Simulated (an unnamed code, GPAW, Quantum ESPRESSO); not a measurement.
# Bands by layer and vacuum level of the (010) face of P (16-atom slab), part 2 of 9

Aim: the bands that angle-resolved photoemission would see on the (010) face of P (16-atom slab), and the vacuum level.

What experiments report for this system:
- Relaxation, buckling: height difference between P1 and P2 top surface atoms: 0.05 Å (photoelectron diffraction; cleaved commercial single crystal in vacuum; uncertainty equals the value, consistent with zero; only subtle R-factor improvement, several local minima). “Surface Structure Determination of Black Phosphorus Using Photoelectron Diffraction”, 2015, arxiv:1511.02668.

unnamed code, Quantum ESPRESSO 7.5 and GPAW 26.7.0; DFT, PBEsol, plane-wave PAW, default files, scalar-relativistic (the session's first sound run).

So far, work function, upper face (eV): step 3 (relaxing the atoms) 4.46.

## (4) Bands by layer

This is the main run. States are solved along the surface zone's path and weighed by where they lie along the normal, since photoemission sees the top layers.

The input, input.yaml:

```yaml
crystal:
  lattice:
    - [3.3164, 0.0, 0.0]
    - [0.0, 4.3793, 0.0]
    - [0.0, 0.0, 30.85676816]
  atoms:
    - { symbol: P, position: [1.0, 0.9190738015, 0.7860550217] }
    - { symbol: P, position: [0.5, 0.5809261985, 0.7860550217] }
    - { symbol: P, position: [0.5, 0.4198905, 0.7169961133] }
    - { symbol: P, position: [1.0, 0.0801095, 0.7169961133] }
    - { symbol: P, position: [0.5, 0.9198638614, 0.6196531702] }
    - { symbol: P, position: [1.0, 0.5801361386, 0.6196531702] }
    - { symbol: P, position: [1.0, 0.41932, 0.550414091] }
    - { symbol: P, position: [0.5, 0.08068, 0.550414091] }
    - { symbol: P, position: [1.0, 0.91932, 0.449585909] }
    - { symbol: P, position: [0.5, 0.58068, 0.449585909] }
    - { symbol: P, position: [0.5, 0.4198638614, 0.3803468298] }
    - { symbol: P, position: [1.0, 0.0801361386, 0.3803468298] }
    - { symbol: P, position: [0.5, 0.9198905, 0.2830038867] }
    - { symbol: P, position: [1.0, 0.5801095, 0.2830038867] }
    - { symbol: P, position: [1.0, 0.4190738015, 0.2139449783] }
    - { symbol: P, position: [0.5, 0.0809261985, 0.2139449783] }
kpoints:
  mp_grid: { grid: [8, 6, 1] }
scf:
  occupations: { method: fermi_dirac, width: 0.02 }
  n_extra_bands: 17
hamiltonian:
  xc: pbesol
  pseudopotentials: { kind: paw }
output:
  forces: true
  write_potential: true
  volumetric_format: []
  efg: { contact_densities: true }
  dos:
    projected: true
    de: 0.05
    e_range: [-30, 12]
    method: { smearing: { sigma: 0.12, scheme: gaussian } }
  eigenstates:
    kpoints:
      - [0.5, 0.0, 0.0]
      - [0.45, 0.0, 0.0]
      - [0.4, 0.0, 0.0]
      - [0.35, 0.0, 0.0]
      - [0.3, 0.0, 0.0]
      - [0.25, 0.0, 0.0]
      # [... 28 more points ...]
      - [0.5, 0.125, 0.0]
      - [0.5, 0.0625, 0.0]
    e_range: [-8.0, 6.0]
    unfold:
      supercell_matrix: [[1, 0, 0], [0, 1, 0], [0, 0, 1]]
      layers:
        axis: 3
        edges: [0.084314, 0.331675, 0.382269, 0.617731, 0.668324, 0.915684]
```

Launch:

```sh
dft run input.yaml --threads 8 --pin off --max-ram 22528MiB --backend cpu --events-out ev --progress --plain --runs-dir out
```

Numbers of over 12 decimals in the logs are rounded to 6 here.

Log:

```text
[...]
Crystal: 16 atoms, lattice volume = 448.149 Å³
Basis set: ecut = 420 eV, 8807 PW (Γ), exchange–correlation on 48×60×432 points (8 copies of the dense FFT grid, shifted against one another)
Bands: 57, of which v1, the nominal top of the filled ones, is band 40 counted from 1 (39 counted from 0)
Symmetry: 8 space group operations
[...]
k-points: 20 of 48
[...]
SCF iter   1: F=—  HF=-11840.321550 eV  |F-HF|=—  |Δ(HF+E_count)|=         —  Δρ=3.03e-3  dr2=1.88e-1  ethr=1.77e-3  ⟨swp⟩=9.1  Hψ=6718  notcnv=0  defer=17
[...]
SCF iter   8: F=-11840.302202 eV  HF=-11840.302202 eV  |F-HF|=4.35e-9  |Δ(HF+E_count)|=   1.98e-9  Δρ=1.97e-6  dr2=2.02e-8  ethr=1.25e-10  ⟨swp⟩=20.9  Hψ=11109  notcnv=0
SCF 1 converged in 8 iterations: F = -11840.302202 eV  dr2 = 2.02e-8
[...]
SCF converged after 8 iterations
Free energy (F): -11840.302202 eV
[...]
Internal energy: -11840.301164 eV  (E = F + TS)
E sigma→0 (E₀):  -11840.301683 eV
Entropy (-TS):   -0.001037 eV (-0.065 meV/atom)
Fermi energy:    3.790399 eV
[...]
--- Forces (eV/Å), atoms counted from 1 ---
  atom   1  P      0.00000000     0.00158416     0.00695916
  atom   2  P     -0.00000000    -0.00158416     0.00695916
  atom   3  P      0.00000000     0.02182776    -0.00565573
  atom   4  P      0.00000000    -0.02182776    -0.00565573
  atom   5  P     -0.00000000     0.01142531     0.01999429
  atom   6  P      0.00000000    -0.01142531     0.01999429
  atom   7  P      0.00000000     0.06104598    -0.05197965
  atom   8  P      0.00000000    -0.06104598    -0.05197965
  atom   9  P      0.00000000     0.06104598     0.05197965
  atom  10  P      0.00000000    -0.06104598     0.05197965
  atom  11  P     -0.00000000     0.01142531    -0.01999429
  atom  12  P      0.00000000    -0.01142531    -0.01999429
  atom  13  P      0.00000000     0.02182776     0.00565573
  atom  14  P      0.00000000    -0.02182776     0.00565573
  atom  15  P      0.00000000     0.00158416    -0.00695916
  atom  16  P     -0.00000000    -0.00158416    -0.00695916
  max |Σ_I F_I| component: 8.33e-17 eV/Å
--- PAW observables at the nuclei: V_zz in 10²¹ V/m², potentials from the cell's mean, atoms counted from 1 ---
  atom   1  P  V_zz =    -7.835869   η = 0.0542   by run symmetry: allowed
            electrostatic potential = -1488.781480 V   contact ρ = 15968.658760 e/Å³
  atom   2  P  V_zz =    -7.835869   η = 0.0542   by run symmetry: allowed
            electrostatic potential = -1488.781480 V   contact ρ = 15968.658760 e/Å³
  atom   3  P  V_zz =    -7.129411   η = 0.0386   by run symmetry: allowed
            electrostatic potential = -1488.701131 V   contact ρ = 15968.922884 e/Å³
  atom   4  P  V_zz =    -7.129411   η = 0.0386   by run symmetry: allowed
            electrostatic potential = -1488.701131 V   contact ρ = 15968.922884 e/Å³
  atom   5  P  V_zz =    -7.070930   η = 0.0417   by run symmetry: allowed
            electrostatic potential = -1488.649894 V   contact ρ = 15969.044249 e/Å³
  atom   6  P  V_zz =    -7.070930   η = 0.0417   by run symmetry: allowed
            electrostatic potential = -1488.649894 V   contact ρ = 15969.044249 e/Å³
  atom   7  P  V_zz =    -7.210406   η = 0.0396   by run symmetry: allowed
            electrostatic potential = -1488.662004 V   contact ρ = 15968.922532 e/Å³
  atom   8  P  V_zz =    -7.210406   η = 0.0396   by run symmetry: allowed
            electrostatic potential = -1488.662004 V   contact ρ = 15968.922532 e/Å³
  atom   9  P  V_zz =    -7.210406   η = 0.0396   by run symmetry: allowed
            electrostatic potential = -1488.662004 V   contact ρ = 15968.922532 e/Å³
  atom  10  P  V_zz =    -7.210406   η = 0.0396   by run symmetry: allowed
            electrostatic potential = -1488.662004 V   contact ρ = 15968.922532 e/Å³
  atom  11  P  V_zz =    -7.070930   η = 0.0417   by run symmetry: allowed
            electrostatic potential = -1488.649894 V   contact ρ = 15969.044249 e/Å³
  atom  12  P  V_zz =    -7.070930   η = 0.0417   by run symmetry: allowed
            electrostatic potential = -1488.649894 V   contact ρ = 15969.044249 e/Å³
  atom  13  P  V_zz =    -7.129411   η = 0.0386   by run symmetry: allowed
            electrostatic potential = -1488.701131 V   contact ρ = 15968.922884 e/Å³
  atom  14  P  V_zz =    -7.129411   η = 0.0386   by run symmetry: allowed
            electrostatic potential = -1488.701131 V   contact ρ = 15968.922884 e/Å³
  atom  15  P  V_zz =    -7.835869   η = 0.0542   by run symmetry: allowed
            electrostatic potential = -1488.781480 V   contact ρ = 15968.658760 e/Å³
  atom  16  P  V_zz =    -7.835869   η = 0.0542   by run symmetry: allowed
            electrostatic potential = -1488.781480 V   contact ρ = 15968.658760 e/Å³
--- Band table (eV; the first three rows and the last of 20) ---
  k-point 0: bands = [... 36 lower, 2.4440, 2.8828, 3.5030, 3.7635, 3.9063, 4.2264, 4.3158, 4.4279, ... 13 higher]
  k-point 1: bands = [... 36 lower, 2.1341, 2.3454, 2.7085, 3.0370, 4.3279, 4.5757, 4.6894, 4.7412, ... 13 higher]
  k-point 2: bands = [... 36 lower, 2.9870, 3.0310, 3.0778, 3.0834, 4.6764, 4.7969, 4.8475, 4.9127, ... 13 higher]
  k-point 19: bands = [... 36 lower, 1.7810, 1.7810, 1.7810, 1.7810, 5.4335, 5.4335, 5.4335, 5.4335, ... 13 higher]
```

The job ended after 15 s (8 threads of Arm Neoverse V2, shared host; peak memory 1.7 GiB; 1.8 min of CPU time).

This step gave:

```
free energy                                    : -11840.3022 eV
energy at zero smearing                        : -11840.3017 eV
smearing term TS                               : 0.001037 eV
Fermi energy                                   : 3.790 eV
zero of energy                                 : valence-band maximum
share of occupied states in no projected shell : 0.0163 of the occupied states in the window
work function, upper face                      : 4.423 eV
work function, lower face                      : 4.423 eV
```

A(k,E), total over k along the path and E. Zero: top of the filled bands on the mesh.

Ten even steps from '_' (0.1 eV⁻¹) to '@' (13.1 eV⁻¹), each cell a mean:
```
__..++==**::__..++==----::::--====::..::**%%**==--::--======++%%====**____
..==::++++::::====..::::==**==------==****----::::--==++++++++++--__--++..
%%==++++::::--::..--::--==++##########==..____________........::**::..++%%
@@@@++....--------++****++--::::::..____________________________::##++++@@
----==------::..::----::....______________________________________::++++--
____..::..____::::::::::__________________________________________________
__________..::::........::....--==..______________________________________
________..--::::..........::++::..==--==++--..____________________________
______::==::..........::--==::..__::##**++##++--::::::........::::..______
....--==::::......::::::==--....::==....__..==------==**##****++======::..
++++++--::::::::::++++**++++++--==::..........==--------::------====++++++
****++--::....::++==--::....--**##****--::::------::::__________....::==**
@@##==--::::--==..________..::++**##@@@@::::::--==..________________::##@@
..--==--::::::..__..::::::==##**==--::++==::::----==____________..==%%--..
____..----::..__..======++++--::..::::--@@--::::--====________::**++..____
........::::--==##========::........::::--**..____::==--....==++==..____..
**++--::....--##**++++==--::........______++::______::++##**++--....--++**
--++**++==++****------::::......____________##..____..**@@@@**++++####==--
____..--++==**::::::::..____________________..##----==++++++++++==::..____
__________==::::::::::::::____________________::**++==::__......__________
________..::____........--::____________________..::..____________________
________--________________::::____________________________________________
```
Columns: k along the path (Å⁻¹) from 0 to 3.33; rows upwards: E (eV) from -7.67 to 2.29.

A(k,E), top over k along the path and E. Zero: top of the filled bands on the mesh.

Ten even steps from '_' (0.02 eV⁻¹) to '@' (3.49 eV⁻¹), each cell a mean:
```
__..++==++..__..++------::::------::..::**##**==------======++##==--##____
::==::++==::..--==....::--**++--::--==##++::::::..::--==++++++++--__::**::
@@==++++::::--....--..::--++**##****++--______________________::**::..==@@
%%@@++....----::::==++**++--::::....____________________________::**++++%%
::::------::....::----::..________________________________________..====::
______....____..::::::::__________________________________________________
__________..::::........::....----..______________________________________
________..--::............::==....--::==++--..____________________________
______::--......__......--==::..__..**++==**++::::::::........::::..______
....----::::........::::==--..::::==....__..====----==**####**++++++==::..
++++==--::::::::--++++**++==++====::..........--------::..::::------++**++
****==--::....::++--::......::++##****--::::::::::::..______________..--**
%%**==----::----..__________::++****%%@@--::::--==..________________::##%%
..::==--::::..____..::::::==##++==--::==++::----====____________..++##::..
____..::--::..__..==----====--::..::::--%%::::..::====________::**==..____
..........::----**==--====--............::**______..==--....==**--..____..
**++--::....--##**++++==--::......________==::______..++****++--....--****
--==++++++++**++--::::::......______________##..____..++@@%%**++**##**----
____..::====**::::::::..____________________..##----++++========--..______
__________==::::::::::::::____________________::++++==..__________________
________....______......::--____________________....______________________
________--________________..--____________________________________________
```
Columns: k along the path (Å⁻¹) from 0 to 3.33; rows upwards: E (eV) from -7.67 to 2.29.

A(k,E), middle over k along the path and E. Zero: top of the filled bands on the mesh.

Ten even steps from '_' (0.03 eV⁻¹) to '@' (4.69 eV⁻¹), each cell a mean:
```
__..==++**::__::++==----::--======--::::**%%##==::::::--======%%==++++____
..==::==**--::====..::::++**----::----**##==--------==********++--..====..
##==++++::::--::::--::--==++####**####==..__________..........--**::..++##
@@@@++....::------++****++------::....__________________________--##==++@@
======------::..::::--::....______________________________________::****==
____..::::..__..::::::::____________________________________________..____
____________::................--==..______________________________________
________..--::............::==::..==--==++--..____________________________
______::==::..........::::--::..__::##**++##==--::::::..__..........______
....::==::..........::::==--....::==....__..++::::::::==**++==--------::..
====++::::::::....====++++++==--==::..........==::::----------====++++====
****++--::::::::++==--::....--**##**++--::::--------::__________....::++**
@@##==--::::::--..________..::++**##@@%%::....::==..________________::##@@
::--====--::::..__....::::++%%**++--..++--..::::--==____________..==%%==::
____..------..__..======++**--....::::::@@--------==--________::++**..____
........::::--==##==--==--..........----==**..____::==--....==++==..____..
**++--::....--##++++++==--::........______**::______--==****++==....--++**
++**##++==++****------::::::....____________%%..____..**%%%%**==++##%%**++
____..==**==**::::......____________________::**----====##**++**++--..____
________..==--::::....::..____________________--**==++--........__________
________..::__....::::::--::____________________::--..____________________
________--________________::::____________________________________________
```
Columns: k along the path (Å⁻¹) from 0 to 3.33; rows upwards: E (eV) from -7.67 to 2.29.

(Part 2 of 9 ends here.)

[Logs are printed without paths, hosts, clocks, repeated set-up lines and the standing remarks that a program may print on its own settings, such as how far it seeks lower states.]

[Hosts, paths, dates, database ids (printed as entryN), source tags and the programs' standing remarks are cut or masked in the printed files.]

[Maps of the electrostatic potential energy from the unnamed code leave out the sawtooth potential of an applied field or a dipole correction, so their vacuum need not be flat; work functions include it.]
